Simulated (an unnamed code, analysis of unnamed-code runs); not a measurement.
Entries from a set of simulations; values are calculated unless marked as measured.

### Spin states of V_Al in AlAs (F-43m)

The cell holds 53 atoms: 26 Al and 27 As. Cell: a = 12.150 Å, b = 12.150 Å, c = 12.150 Å, α = 60.0°, β = 60.0°, γ = 60.0°. It derives from AlAs (space group F-43m). Nearest the centre at fractional (0.333, 0.667, 0.667): As34 at 2.61 Å, As18 at 2.61 Å, As35 at 2.61 Å, As30 at 2.63 Å, Al21 at 4.04 Å, Al5 at 4.04 Å, Al23 at 4.04 Å, Al50 at 4.05 Å.

* method: plane-wave PAW DFT, PBE; single point of a defect supercell from a chosen pattern of moments, total moment held; PAW set soft_1 (and 1 further level or step)
* program: the unnamed code and analysis of the unnamed code runs 0.2.0
* settings of one run: cutoff 420 eV, 1×1×1 k-mesh, smearing width 0.01 eV, host energy dense -2697.31 eV/atom, host miss at planned k 0.208603 eV/atom, planned k 1x1x1 Gamma-centred, pattern (0, 0, 1, 0), neighbours (33, 17, 34, 29), PAW set soft 1, cell from the host's, relaxed in a run of its own
* cost: 6 runs, 2.8 min in all on 4 threads of Arm Neoverse V2, shared host (the runs of this entry)
* notes: The run is spin-polarised, with a total moment of 1.00 μB a cell (absolute 2.69). One k-point samples the zone, so gaps and level spacings can miss the band edges. Limits: sampling at the zone centre alone can move energies of charged and open-shell states by tenths of an eV or more in cells of this size; PBE makes the gap too small and tends to spread out bound carriers.
* lowest total moment (PBE): 3 μB
* next total moment (PBE): 1 μB, 0.109 eV higher

Under PBE the 6 starts end in 2 distinct energies; a total of 3 μB lies lowest, 0.109 eV under 1 μB. In the lowest state the spheres of these neighbours hold 1.04 of the 3 μB, so most of the spin lies outside them or farther off.

[Hosts, paths, dates, database ids (printed as entryN), source tags and the programs' standing remarks are cut or masked in the printed files.]
